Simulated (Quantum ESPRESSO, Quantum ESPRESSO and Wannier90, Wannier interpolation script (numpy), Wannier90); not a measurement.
# Rh: Hall response under strain

Aim: follow the Hall conductivities of Rh as the cell is strained.

Method: PBE, plane waves, spinors with spin–orbit coupling; Wannier interpolation, in Quantum ESPRESSO and Wannier90.

The database entry behind the starting cell differs from later determinations by our own check (an axis about 0.2 % short against later determinations), so it need not match the best structure at ambient conditions.

### Step 1. Starting point

The structure is cubic, space group Fm-3m (No. 225). Conventional cell: a = 3.796 Å, b = 3.796 Å, c = 3.796 Å, α = 90.00°, β = 90.00°, γ = 90.00°. Nearest to Rh lie 12 Rh at 2.68 Å.

The cell is taken from the Crystallography Open Database. 

### Step 2. SCF on spinors, Quantum ESPRESSO

Without spin–orbit coupling the spin Hall conductivity of a non-magnetic crystal vanishes, so the run uses two-component states. It also sets the energy scale for the windows of the Wannier step.

scf.in

```
&control
  calculation = 'scf', prefix = 'w', outdir = './tmp', pseudo_dir = './pseudo'
/
&system
  ibrav = 0, nat = 1, ntyp = 1
  ecutwfc = 75
  occupations = 'smearing', smearing = 'fd', degauss = 0.003675
  nbnd = 29
  noncolin = .true., lspinorb = .true.
/
&electrons
  conv_thr = 1e-09, mixing_beta = 0.4, mixing_mode = 'plain', electron_maxstep = 100
/
CELL_PARAMETERS angstrom
 0.00000000 1.89785000 1.89785000
 1.89785000 0.00000000 1.89785000
 1.89785000 1.89785000 0.00000000
ATOMIC_SPECIES
 Rh 1.0 Rh.upf
ATOMIC_POSITIONS crystal
 Rh 0.00000000 0.00000000 0.00000000
K_POINTS automatic
 9 9 9 0 0 0
```

The run is started by

```
$ OMP_NUM_THREADS=1 mpirun -n 4 pw.x -nk 4 -in scf.in > scf.out
```

Output:

```text
[excerpt: banner, timings and solver notes left out]
Program PWSCF v.7.5 starts
     bravais-lattice index     =            0
     lattice parameter (alat)  =       5.0720  a.u.
     unit-cell volume          =      92.2597 (a.u.)^3
     number of atoms/cell      =            1
     number of atomic types    =            1
     number of electrons       =        17.00
     number of Kohn-Sham states=           29
[...]
Called by electrons:
     Called by c_bands:
     Called by *egterg:
     Called by h_psi:
                                        0.00s GPU  (     307 calls)
     General routines
     Parallel routines
=------------------------------------------------------------------------------=
   JOB DONE.
=------------------------------------------------------------------------------=
=------------------------------------------------------------------------------=
   JOB DONE.
=------------------------------------------------------------------------------=
[key lines of the parts left out:]
!    total energy              =    -234.56124227 Ry
the Fermi energy is    22.7923 ev
convergence has been achieved in   8 iterations
```

The job ended after 6.8 s (4 MPI ranks of Arm Neoverse V2, shared host; 27 s of CPU time).

This step gave:

```yaml
fermi_energy: 22.79 eV
```

The run, held to time reversal, converged; its Fermi energy lies at 22.79 eV on this program's zero.

### Step 3. States on the Wannier mesh

This interface needs every point of a uniform mesh, without symmetry, and many empty states for the outer window.

nscf.in

```
&control
  calculation = 'nscf', prefix = 'w', outdir = './tmp', pseudo_dir = './pseudo', verbosity = 'low'
/
&system
  ibrav = 0, nat = 1, ntyp = 1
  ecutwfc = 75
  occupations = 'smearing', smearing = 'fd', degauss = 0.003675
  nbnd = 46
  noncolin = .true., lspinorb = .true.
  nosym = .true., noinv = .true.
/
&electrons
  conv_thr = 1e-09, mixing_beta = 0.4, mixing_mode = 'plain', electron_maxstep = 100, diago_full_acc = .true.
/
CELL_PARAMETERS angstrom
 0.00000000 1.89785000 1.89785000
 1.89785000 0.00000000 1.89785000
 1.89785000 1.89785000 0.00000000
ATOMIC_SPECIES
 Rh 1.0 Rh.upf
ATOMIC_POSITIONS crystal
 Rh 0.00000000 0.00000000 0.00000000
K_POINTS crystal
216
 0.0000000000 0.0000000000 0.0000000000 0.00462963
 0.0000000000 0.0000000000 0.1666666667 0.00462963
 0.0000000000 0.0000000000 0.3333333333 0.00462963
 ... (the rest of the uniform mesh)
```

The run is started by

```
$ OMP_NUM_THREADS=1 mpirun -n 4 pw.x -nk 4 -in nscf.in > nscf.out
```

Output:

```text
[excerpt: banner, timings and solver notes left out]
[banner, memory and clock lines left out]
     bravais-lattice index     =            0
     lattice parameter (alat)  =       5.0720  a.u.
     unit-cell volume          =      92.2597 (a.u.)^3
     number of atoms/cell      =            1
     number of atomic types    =            1
     number of electrons       =        17.00
     number of Kohn-Sham states=           46
     kinetic-energy cutoff     =      75.0000  Ry
     charge density cutoff     =     300.0000  Ry
[...]
Dense  grid:     7991 G-vectors     FFT dimensions: (  27,  27,  27)
     The potential is recalculated from file :
     ./tmp/w.save/charge-density
     Starting wfcs are   20 randomized atomic wfcs +   26 random wfcs
     Band Structure Calculation
     End of band structure calculation
     Number of k-points >= 100: set verbosity='high' to print the bands.
     the Fermi energy is    22.6702 ev
     (compare with:    22.7923 eV, computed in scf)
     XML data file, pseudopotentials, collected wavefunctions
                                        0.00s GPU  (    1710 calls)
                                        0.00s GPU  (    1710 calls)
```

Wall time 51 s (4 MPI ranks); 3.4 min of CPU time.

### Step 4. The interface to Wannier90

Overlaps between neighbouring points give spreads and the position operator; the spin matrices serve the spin current.

pw2wan.in

```
&inputpp
  outdir = './tmp', prefix = 'w', seedname = 'w'
  write_mmn = .true., write_amn = .true., write_spn = .true., spn_formatted = .true.
/
```

The run is started by

```
$ OMP_NUM_THREADS=1 mpirun -n 4 pw2wannier90.x -in pw2wan.in > pw2wannier90.out
```

Output:

```text
[excerpt: banner, timings and solver notes left out]
[banner, memory and clock lines left out]
     Reading nscf_save data
     ./tmp/w.save/
     IMPORTANT: XC functional enforced from input :
     Exchange-correlation= PBE
                           (   1   4   3   4   0   0   0)
     Any further DFT definition will be discarded
     Please, verify this is what you really want
     Reading collected, re-writing distributed wavefunctions
      Spin CASE ( non-collinear )
  Wannier mode is: standalone
  -----------------
  *** Reading nnkp
  -----------------
[...]
0.000000    0.000000    0.000000  1  1  1    1.000000
[... cut ...]
  *** Compute  A projections
  Number of local k points =      216
  AMN calculated
  ---------------
  *** Compute  M
  ---------------
  Number of local k points =      216
  MMN calculated
  ------------------
  *** Compute  Spin
  ------------------
  Number of local k points =      216
  SPIN calculated
  *** Orbital terms are not computed
  *** SHC terms are not computed
  ----------------
  *** Write bands
  ----------------
  *** Plot info is not printed
  *** Parity info is not printed
  ------------
  *** Stop pp
  ------------
     Internal routines:
     Internal routines:
```

Wall time 16 s (4 MPI ranks).

### Step 5. Wannier90

Wannier90 first disentangles the subspace, then fixes the gauge.

w.win

```
num_wann = 18
num_bands = 38
exclude_bands = 1-8
dis_win_max = 65.16
dis_froz_max = 25.79
dis_num_iter = 200
dis_conv_tol = 1e-7
dis_mix_ratio = 0.8
num_iter = 200
conv_tol = 1e-6
conv_window = 4
num_print_cycles = 50
guiding_centres = true
spinors = true
spn_formatted = true
write_u_matrices = true
begin projections
f=0.000000,0.000000,0.000000:s;p;d
end projections
begin unit_cell_cart
ang
 0.00000000 1.89785000 1.89785000
 1.89785000 0.00000000 1.89785000
 1.89785000 1.89785000 0.00000000
end unit_cell_cart
begin atoms_frac
Rh 0.00000000 0.00000000 0.00000000
end atoms_frac
mp_grid = 6 6 6
begin kpoints
 0.0000000000 0.0000000000 0.0000000000
 0.0000000000 0.0000000000 0.1666666667
 0.0000000000 0.0000000000 0.3333333333
 ... (the rest of the uniform mesh)
end kpoints
```

The run is started by

```
$ OMP_NUM_THREADS=1 mpirun -n 4 wannier90.x w > wannier90.out
```

Output:

```text
[excerpt: banners, tables of k-points and intermediate centres left out]
                                    SYSTEM
                                    ------
                              Lattice Vectors (Ang)
                    a_1     0.000000   1.897850   1.897850
                    a_2     1.897850   0.000000   1.897850
                    a_3     1.897850   1.897850   0.000000
                   Unit Cell Volume:      13.67148  (Ang^3)
                        Reciprocal-Space Vectors (Ang^-1)
                    b_1    -1.655343   1.655343   1.655343
[...]
 All done: wannier90 exiting
```

Read from the output:

| Property | Result |
| --- | --- |
| gauge-invariant spread | 14.16 Å² |
| diagonal spread | 8.31e-4 Å² |
| off-diagonal spread | 8.919 Å² |
| total spread | 23.08 Å² |

Interpolated by postw90 (geninterp) along a path through the zone, the model misses the run's bands near the Fermi energy by 16 meV r.m.s. (105 meV at most).

### Step 6. Sums over the zone

The spin Berry curvature peaks sharply where spin–orbit coupling splits states near the Fermi energy, so the sum is repeated on finer meshes, and a temperature smooths the occupation step.

A script takes Wannier90's subspace and gauge as they are, with no iterations of its own, and reads the exact spin matrices. Pairs of states closer than 0.02 eV are damped in the spin and orbital sums (the key broadening serves the optics alone). Meshes are rounded to multiples of the Wannier mesh, and the results are averaged over the point group, which imposes its zeros and equalities. The key l_leaves_out drops the listed p shells from the orbital operator. 

berry.in

```
seed = w
model = wannier90
reduce_mesh = true
fermi_energy = 22.79232
temperature = 300
threads = 4
electrons = 9
meshes = 42 42 42  96 96 96  144 144 144
outer_window = 14.64 65.16
frozen_window = 14.64 25.79
l_leaves_out = 2  # p shells of the metals
broadening = 0.2
```

The run is started by

```
$ python berry.py berry.in
```

Output:

```text
Wannier interpolation of Berry-phase quantities

 bands 38, functions 18, k-points 216 (6 6 6), neighbours 8
 states in the outer window: 30 to 36; frozen: 10 to 12
 subspace: Omega_I = 14.1592 A^2 [...]; least singular value of the projections 1.24e-01; [...]; share on the trial orbitals 0.9923
 total spread 23.0786 A^2
   n      centre (A)                     spread (A^2)
   1    0.0000    0.0000    0.0000     1.7042
   2    0.0000    0.0000    0.0000     1.7042
   3    0.0000    0.0000    0.0000     2.1009
   4    0.0000    0.0000    0.0000     2.1009
   5    0.0000    0.0000    0.0000     2.1010
   6    0.0000    0.0000    0.0000     2.1010
[...]
sums are averaged over 96 operations of the point group (48 with time reversal)
 Fermi level of the model for 9 electrons at 300 K: 22.8499 eV (+58 meV from the typed one)
 model ready after 3 s

 anomalous Hall conductivity at the Fermi level (S/cm)
   mesh            T = 0: yz          zx          xy    |  T: yz          zx          xy       seconds   points summed
   42   42   42          0.0         0.0         0.0  |         0.0         0.0         0.0       9.0     74088
   96   96   96          0.0         0.0         0.0  |         0.0         0.0         0.0       4.0     31320
  144  144  144          0.0         0.0         0.0  |         0.0         0.0         0.0      10.8     89208
 mesh 42 42 42: spin Hall z:xy x:yz y:zx    1007.1    1007.1    1007.1; orbital    3796.7    3796.7    3796.7; Nernst   0.000   0.000   0.000
 mesh 96 96 96: spin Hall z:xy x:yz y:zx    1015.0    1015.0    1015.0; orbital    3796.2    3796.2    3796.2; Nernst   0.000   0.000   0.000
 mesh 144 144 144: spin Hall z:xy x:yz y:zx    1016.0    1016.0    1016.0; orbital    3799.0    3799.0    3799.0; Nernst   0.000   0.000   0.000
 largest part removed by the averaging on the shifted mesh 42 42 42 (noise of model and mesh): ahc 0, shc 12, ohc 18

 at the Fermi level, T = 300 K: states below 9.000, density of states 1.273 /eV a cell
[...]
plasma energies xx yy zz (eV):    9.813    9.813    9.813
[...]
spin Hall conductivity ((hbar/e) S/cm); rows current, columns field
   x         0.0        0.0        0.0
             0.0        0.0     1016.0
             0.0    -1016.0        0.0
   y         0.0        0.0    -1016.0
             0.0        0.0        0.0
          1016.0        0.0        0.0
   z         0.0     1016.0        0.0
         -1016.0        0.0        0.0
             0.0        0.0        0.0
 orbital (atom-centred) Hall conductivity ((hbar/e) S/cm); rows current, columns field
   x         0.0        0.0        0.0
             0.0        0.0     3799.0
             0.0    -3799.0        0.0
   y         0.0        0.0    -3799.0
             0.0        0.0        0.0
          3799.0        0.0        0.0
   z         0.0     3799.0        0.0
         -3799.0        0.0        0.0
             0.0        0.0        0.0
[...]
done after 27 s
```

Elapsed: 27 s, on 4 threads; peak memory 0.26 GiB.

Counting electrons on the dense mesh moves the Fermi energy by +58 meV from the typed one; the mesh and smearing of the self-consistent run and the miss of the model all enter. All sums of the script use the moved value.

The model follows the run's bands within 1.5 eV of the Fermi energy to 16 meV r.m.s. and 105 meV at worst, inside the 50 and 400 meV that were set as limits.

On the meshes from coarse to fine the spin Hall component z:xy at 300 K reads 1007, 1015 and 1016 (hbar/e) S/cm. The last step changes it by under 1 %, so at the Fermi energy the sum has settled for this model.

T = 300 K, mesh [144, 144, 144]. The spin Hall conductivity, z:xy = x:yz = y:zx by shift of the Fermi energy, zero at the neutral filling:

shift of the Fermi energy (eV), spin Hall conductivity, z:xy = x:yz = y:zx ((hbar/e) S/cm) and a bar from the least value:
```
    -1.50       -179 ##
    -1.40       -144 ##
    -1.35       -134 ###
    -1.25       -139 ###
    -1.20       -173 ##
    -1.10       -288 
    -1.00       -206 #
    -0.95       -122 ###
    -0.85        -21 #####
    -0.75         58 ######
    -0.70         96 #######
    -0.60        173 ########
    -0.55        213 #########
    -0.45        296 ##########
    -0.35        372 ###########
    -0.30        426 ############
    -0.20        570 ###############
    -0.10        762 ##################
    -0.05        880 ####################
     0.00       1016 ######################
     0.05       1157 #########################
     0.10       1296 ###########################
     0.20       1473 ##############################
     0.30       1447 ##############################
     0.35       1401 #############################
     0.45       1374 ############################
     0.55       1311 ###########################
     0.60       1213 ##########################
     0.70        962 #####################
     0.75        884 ####################
     0.85        717 #################
     0.95        548 ##############
     1.00        467 #############
     1.10        346 ###########
     1.20        296 ##########
     1.25        279 ##########
     1.35        251 #########
     1.40        239 #########
     1.50        218 #########
```

### Step 7. Self-consistent run, Quantum ESPRESSO

The cell is changed (axial strain -0.040, counted from the unstrained cell), and the chain is run anew.

The cell differs from the one that the last finished run ended in (a 2.684 → 2.659 Å, b 2.684 → 2.659 Å, c 2.684 → 2.739 Å, α 60.0 → 59.0°, β 60.0 → 59.0°, γ 60.0 → 62.0°).

scf.in, as its differences from that of step 2:

```diff
@@ -14,5 +14,5 @@
 CELL_PARAMETERS angstrom
- 0.00000000 1.89785000 1.89785000
- 1.89785000 0.00000000 1.89785000
- 1.89785000 1.89785000 0.00000000
+ 0.00000000 1.93698505 1.82193600
+ 1.93698505 0.00000000 1.82193600
+ 1.93698505 1.93698505 0.00000000
 ATOMIC_SPECIES
```

The run is started by

```
$ OMP_NUM_THREADS=1 mpirun -n 4 pw.x -nk 4 -in scf.in > scf.out
```

Output:

```text
[excerpt: banner, timings and solver notes left out]
[banner, memory and clock lines left out]
     bravais-lattice index     =            0
     lattice parameter (alat)  =       5.0252  a.u.
     unit-cell volume          =      92.2597 (a.u.)^3
     number of atoms/cell      =            1
     number of atomic types    =            1
     number of electrons       =        17.00
     number of Kohn-Sham states=           29
[...]
The total energy is F=E-TS. E is the sum of the following terms:
     one-electron contribution =     -49.58956596 Ry
     hartree contribution      =      37.61882039 Ry
     xc contribution           =     -37.86668708 Ry
     ewald contribution        =    -184.72123995 Ry
     convergence has been achieved in   8 iterations
     XML data file, charge density, pseudopotentials, collected wavefunctions
                                        0.00s GPU  (     578 calls)
                                        0.00s GPU  (     578 calls)
[key lines of the parts left out:]
!    total energy              =    -234.55929240 Ry
the Fermi energy is    22.8124 ev
```

Wall time 14 s (4 MPI ranks); 56 s of CPU time.

This step gave:

| Quantity | Value |
| --- | --- |
| Fermi energy | 22.81 eV |

The run, held to time reversal, converged; its Fermi energy lies at 22.81 eV on this program's zero.

### Step 8. Subspace and localisation

Wannier90 is run for this member, with up to 200 localisation steps.

w.win, as its differences from that of step 5:

```diff
@@ -3,4 +3,4 @@
 exclude_bands = 1-8
-dis_win_max = 65.16
-dis_froz_max = 25.79
+dis_win_max = 66.2
+dis_froz_max = 25.81
 dis_num_iter = 200
@@ -21,5 +21,5 @@
 ang
- 0.00000000 1.89785000 1.89785000
- 1.89785000 0.00000000 1.89785000
- 1.89785000 1.89785000 0.00000000
+ 0.00000000 1.93698505 1.82193600
+ 1.93698505 0.00000000 1.82193600
+ 1.93698505 1.93698505 0.00000000
 end unit_cell_cart
```

The run is started by

```
$ OMP_NUM_THREADS=1 mpirun -n 4 wannier90.x w > wannier90.out
```

Output:

```text
[excerpt: banners, tables of k-points and intermediate centres left out]
                                    SYSTEM
                                    ------
                              Lattice Vectors (Ang)
                    a_1     0.000000   1.936985   1.821936
                    a_2     1.936985   0.000000   1.821936
                    a_3     1.936985   1.936985   0.000000
                   Unit Cell Volume:      13.67148  (Ang^3)
                        Reciprocal-Space Vectors (Ang^-1)
                    b_1    -1.621898   1.621898   1.724316
[...]
 All done: wannier90 exiting
```

Numbers from this step:

```yaml
gauge_invariant_spread: 13.75 Å²
diagonal_spread: 2.65e-4 Å²
off_diagonal_spread: 8.550 Å²
total_spread: 22.30 Å²
```

Interpolated by postw90 (geninterp) along a path through the zone, the model misses the run's bands near the Fermi energy by 18 meV r.m.s. (77 meV at most).

[end of part 1 of 2]

[Logs and program files are shortened in this print: banners, set-up blocks, solver, clock and traceback lines can be left out without a mark of their own.]

[Logs are printed without paths, hosts, clocks, repeated set-up lines and the standing remarks that a program may print on its own settings, such as how far it seeks lower states.]

[Hosts, paths, dates, database ids (printed as entryN), source tags and the programs' standing remarks are cut or masked in the printed files.]

[Where a cell is said to come from a database of computed structures, the database is the Materials Project.]

[Lattice constants of own cells that a recipe calls measured were typed without a cited source.]
